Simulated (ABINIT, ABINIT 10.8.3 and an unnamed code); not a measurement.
# P2Ru (Pnnm): one GW calculation in two programs

Aim: repeat a many-body step on P2Ru (Pnnm) in a second program.

Program: ABINIT 10.8.3 and the unnamed code. Level of theory: LDA and many-body steps on it, plane waves. Results are calculated unless marked as measured.

This is a report of a sequence of runs, with most program output left out.

## 1. The structure

Symmetry: Pnnm, No. 58, orthorhombic system. The conventional cell has a = 5.117 Å, b = 5.891 Å, c = 2.871 Å, α = 90.00°, β = 90.00°, γ = 90.00°. Nearest to P lie 1 P at 2.23 Å and 3 Ru at 2.35 to 2.37 Å. Nearest to Ru lie 6 P at 2.35 to 2.37 Å. Farther neighbours are not listed.

The cell and positions come from the Crystallography Open Database and are kept as given unless a step says otherwise.

## 2. Empty states on the mesh, 4×2×4 mesh, 447 bands

This step: ABINIT 10.8.3; DFT, LDA, plane waves, norm-conserving pseudopotentials.

The sums over transitions need many empty states on a uniform mesh; this step solves for them.

Contents of run.abi:

```
acell 3*1.0 Angstrom
rprim 
  5.116900000000 0.000000000000 0.000000000000
  0.000000000000 5.891500000000 0.000000000000
  0.000000000000 0.000000000000 2.870900000000
ntypat 2
znucl 15 44
natom 6
typat 1 1 1 1 2 2
xred 
  0.161700000000 0.372700000000 0.000000000000
  0.838300000000 0.627300000000 0.000000000000
  0.661700000000 0.127300000000 0.500000000000
  0.338300000000 0.872700000000 0.500000000000
  0.000000000000 0.000000000000 0.000000000000
  0.500000000000 0.500000000000 0.500000000000
pp_dirpath "pseudos"
pseudos "P.upf, Ru.upf"
ecut 40
ngkpt 4 2 4
nshiftk 1
shiftk 0 0 0
kptopt 1
chksymbreak 0
iscf -2
irdden 1
istwfk *1
nband 447
nbdbuf 40
tolwfr 1e-09
nstep 60
prtvol 0
indata_prefix "in"
outdata_prefix "out"
tmpdata_prefix "tmp"
```

Started as:

```sh
$ OMP_NUM_THREADS=1 mpirun -n 16 abinit run.abi > log
```

This step gave:

* gap: 0.4607 eV
* k of the valence top: 0, 0.5, 0.5
* k of the conduction bottom: 0, 0, 0.25
* least direct gap: 1.336 eV
* k points computed: 18
* lowest point of the top converged band, above the valence top: 138.2085 eV

On this mesh the gap is 0.461 eV.

The density comes from a self-consistent run that is not shown.

## 3. Screening, 4×2×4 mesh, 181 bands, screening to 176.9 eV

The RPA dielectric matrix is built and inverted for each q.

This step: RPA screening on LDA, plane waves, norm-conserving pseudopotentials.

Edit run.abi of step 2 so:

```diff
@@ -24,10 +24,11 @@
 chksymbreak 0
-iscf -2
-irdden 1
 istwfk *1
-nband 447
-nbdbuf 40
-tolwfr 1e-09
-nstep 60
-prtvol 0
+occopt 1
+irdwfk 1
+optdriver 3
+nband 181
+ecuteps 6.5
+inclvkb 2
+awtr 1
+symchi 1
 indata_prefix "in"
```

This step gave:

- ε∞ with local fields, on this mesh, along the program's q direction: 14.61
- the same without local fields: 15.49
- plasma frequency: 28.78 eV
- plane waves in the screening matrix: 449

Local fields lower ε∞ by 6 %. On a Γ-centred mesh this coarse the value itself is usually too large, while a short band sum pulls it down.

## 4. ABINIT, norm-conserving, Godby-Needs plasmon pole

The self-energy is evaluated for the states that the input lists, and the levels follow from it, in one-shot runs by the linearised quasiparticle equation.

This step: G0W0 on LDA, plane waves, norm-conserving pseudopotentials.

Edit run.abi of step 3 so:

```diff
@@ -27,8 +27,19 @@
 irdwfk 1
-optdriver 3
+optdriver 4
 nband 181
+gwcalctyp 0
+ecutsigx 40
+symsigma 1
+nkptgw 3
+kptgw 
+  0.0000000000 0.5000000000 0.5000000000
+  0.0000000000 0.0000000000 0.2500000000
+  0.0000000000 0.0000000000 0.0000000000
+bdgw 
+  25 28
+  25 28
+  25 28
 ecuteps 6.5
-inclvkb 2
-awtr 1
-symchi 1
+irdscr 1
+ppmodel 1
 indata_prefix "in"
```

This step gave:

```yaml
g0w0_gap_on_the_points_computed: 0.8230 eV
starting_gap_on_the_mesh: 0.4607 eV
k_of_the_valence_top: 0, 0, 0
k_of_the_conduction_bottom: 0, 0, 0.25
z_at_the_valence_top: 0.765
z_at_the_conduction_bottom: 0.778
least_direct_g0w0_gap_on_the_computed_points: 1.316 eV
```

The gap on the mesh goes from 0.46 eV to 0.82 eV, a correction of +0.36 eV.

## 5. The unnamed code, norm-conserving, Godby-Needs plasmon pole

This step: unnamed code; G0W0 on LDA, plane waves, norm-conserving pseudopotentials.

G0W0 replaces the xc potential by the self-energy, built once from these orbitals. Only a window of levels is corrected, while the sums run over the empty bands that the input names.

Contents of input.yaml:

```yaml
crystal:
  lattice:
    - [5.1169, 0.0, 0.0]
    - [0.0, 5.8915, 0.0]
    - [0.0, 0.0, 2.8709]
  atoms:
    - { symbol: P, position: [0.1617, 0.3727, 0.0] }
    - { symbol: P, position: [0.8383, 0.6273, 0.0] }
    - { symbol: P, position: [0.6617, 0.1273, 0.5] }
    - { symbol: P, position: [0.3383, 0.8727, 0.5] }
    - { symbol: Ru, position: [0.0, 0.0, 0.0] }
    - { symbol: Ru, position: [0.5, 0.5, 0.5] }
kpoints:
  mp_grid: { grid: [4, 2, 4] }
hamiltonian:
  xc: lda
  pseudopotentials: { kind: nc, accuracy: standard }
scf:
  occupations: { method: fixed }
gw:
  n_empty_bands: 155
  ecut_chi: 176.87
  qp_bands: [v2, c2]
  qp_kpoints: [[0.0, 0.5, 0.5], [0.0, 0.0, 0.25], [0.0, 0.0, 0.0]]
  screening: { model: godby_needs }
  pair_densities: pseudo
  plasmon_pole_fit_frequency: 28.7828
basis:
  ecutwfc: 1088.46
```

Started as:

```sh
$ dft run input.yaml --threads 16 --pin off --max-ram 29491MiB --backend cpu --events-out ev --progress --plain --runs-dir out
```

Run time: 21 s. Hardware: 16 threads; peak memory 3 GiB; 5 min of CPU time.

Numbers from this step:

| Property | Result |
| --- | --- |
| G0W0 gap on the points computed | 0.8375 eV |
| starting gap on the mesh | 0.4597 eV |
| Z at the valence top | 0.7680 |
| Z at the conduction bottom | 0.7778 |
| k of the valence top | 0, 0, 0 |
| k of the conduction bottom | 0, 0, 0.25 |
| gap by the linearised equation | 0.8392 eV |

Against G0W0 in ABINIT (4×2×4 mesh, 181 bands, screening to 176.9 eV, Godby-Needs plasmon pole), the gap moves by +0.015 eV.

## 6. The unnamed code, PAW, contour deformation

This step: G0W0 on LDA, plane waves, PAW.

input.yaml, the sections that differ from step 5:

```yaml
hamiltonian:
  xc: lda
gw:
  n_empty_bands: 155
  ecut_chi: 176.87
  qp_bands: [v2, c2]
  qp_kpoints: [[0.0, 0.5, 0.5], [0.0, 0.0, 0.25], [0.0, 0.0, 0.0]]
  screening: { model: contour_deformation }
# crystal, kpoints, scf: as in step 5
# basis: removed
```

Wall time 27 s (16 threads); peak memory 1.4 GiB.

This step gave:

```yaml
g0w0_gap_on_the_points_computed: 0.9056 eV
starting_gap_on_the_mesh: 0.4544 eV
z_at_the_valence_top: 0.7187
z_at_the_conduction_bottom: 0.7430
k_of_the_valence_top: 0, 0, 0
k_of_the_conduction_bottom: 0, 0, 0.25
gap_by_the_linearised_equation: 0.9191 eV
```

Against G0W0 in ABINIT (4×2×4 mesh, 181 bands, screening to 176.9 eV, Godby-Needs plasmon pole), the gap moves by +0.083 eV.

## 7. The unnamed code, norm-conserving, contour deformation

This step: G0W0 on LDA, plane waves, norm-conserving pseudopotentials.

Edit input.yaml of step 6 so:

```diff
@@ -16,2 +16,3 @@
   xc: lda
+  pseudopotentials: { kind: nc, accuracy: standard }
 scf:
@@ -24 +25,4 @@
   screening: { model: contour_deformation }
+  pair_densities: pseudo
+basis:
+  ecutwfc: 1088.46
```

Wall time 33 s (16 threads); peak memory 3 GiB; 7.1 min of CPU time.

This step gave:

```yaml
g0w0_gap_on_the_points_computed: 0.8459 eV
starting_gap_on_the_mesh: 0.4597 eV
k_of_the_valence_top: 0, 0, 0
k_of_the_conduction_bottom: 0, 0, 0.25
gap_by_the_linearised_equation: 0.8510 eV
```

Against G0W0 in the unnamed code (4×2×4 mesh, 181 bands, screening to 176.87 eV, contour deformation), the gap moves by −0.060 eV.

## 8. Side by side

Times are wall times on the hardware named with each run, good to a factor of about two.

```
                                              run   mesh  bands  screening cutoff (eV)  DFT gap (eV)  gap on the mesh (eV)  direct (eV)  ε∞ used     time
ABINIT, norm-conserving, Godby-Needs plasmon pole  4×2×4    181                  176.9         0.461                 0.823        1.316    14.61        -
unnamed code, norm-conserving, Godby-Needs plasmon pole  4×2×4    181                 176.87         0.460                 0.838            -    20.05     21 s
                unnamed, PAW, contour deformation  4×2×4    181                 176.87         0.454                 0.906            -    20.11     27 s
    unnamed, norm-conserving, contour deformation  4×2×4    181                 176.87         0.460                 0.846            -    20.05     33 s
```

## 9. Outcome

* ABINIT, norm-conserving, Godby-Needs plasmon pole: 0.823 eV
* the unnamed code, norm-conserving, Godby-Needs plasmon pole: 0.838 eV
* the unnamed code, PAW, contour deformation: 0.906 eV
* the unnamed code, norm-conserving, contour deformation: 0.846 eV
* known limits: not at the basis limit; no spin polarisation; d states lean on the start; no spin-orbit coupling; coarse k mesh

In words: unnamed code, norm-conserving, Godby-Needs plasmon pole lies +0.015 eV from ABINIT, norm-conserving, Godby-Needs plasmon pole; the starts differ by −0.001 eV and the shifts by +0.016 eV. The unnamed code, PAW, contour deformation lies +0.083 eV from ABINIT, norm-conserving, Godby-Needs plasmon pole; the starts differ by −0.006 eV and the shifts by +0.089 eV. The unnamed code solves the quasiparticle equation for its root while ABINIT linearises it; linearised, the unnamed code gives 0.919 eV, +0.096 eV from ABINIT. The unnamed code, norm-conserving, contour deformation lies +0.023 eV from ABINIT, norm-conserving, Godby-Needs plasmon pole; the starts differ by −0.001 eV and the shifts by +0.024 eV. The unnamed code solves the quasiparticle equation for its root while ABINIT linearises it; linearised, the unnamed code gives 0.851 eV, +0.028 eV from ABINIT. Rows with PAW differ in potentials and in the treatment of core-valence exchange; only pairs with norm-conserving files and the same frequency model test the programs themselves. The unnamed code builds its density on the GW mesh itself and its time holds the whole chain; ABINIT read a density from a denser mesh. Bands and cutoff are finite, so the gap is not at the basis limit. The miss can reach some tenths of an eV and take either sign; the mesh is an error of its own. In the G0W0 runs levels were corrected at 3 k points alone, so a gap called «on the mesh» is the least over those, and an edge elsewhere would be missed. The 4×2×4 mesh is coarse for this cell (its supercell is 11 Å along the shortest edge). The RPA ε∞ on it, from the LDA start, is 13.42, 22.59 and 24.14; such meshes misread the long-range screening, most where the gap is narrow. The runs have no spin polarisation. For a closed low-spin shell that is the natural state; where a d or f shell is open it is a constraint, and the gap is then not the crystal's own. With d states at the gap, one-shot GW leans hard on its start. The many-body steps are scalar-relativistic: spin-orbit coupling is not in them.

[Paths, hosts, dates, memory and timing lines, banners, echoed tables and standing remarks are left out of the program output.]

[Logs are printed without paths, hosts, clocks, repeated set-up lines and the standing remarks that a program may print on its own settings, such as how far it seeks lower states.]

[Runs of the session that timed out or met a known fault of the program may be left out.]

[Hosts, paths, dates, database ids (printed as entryN), source tags and the programs' standing remarks are cut or masked in the printed files.]

[G0W0 gaps are taken among the corrected bands and points alone; a level outside them can change the order at an edge.]

[Where the unnamed code stands beside ABINIT at settings called matched, ABINIT's density can come from a denser mesh and the files from another edition; pairs whose starting gaps differed by over 0.03 eV were left out, so agreement reads better than it is.]
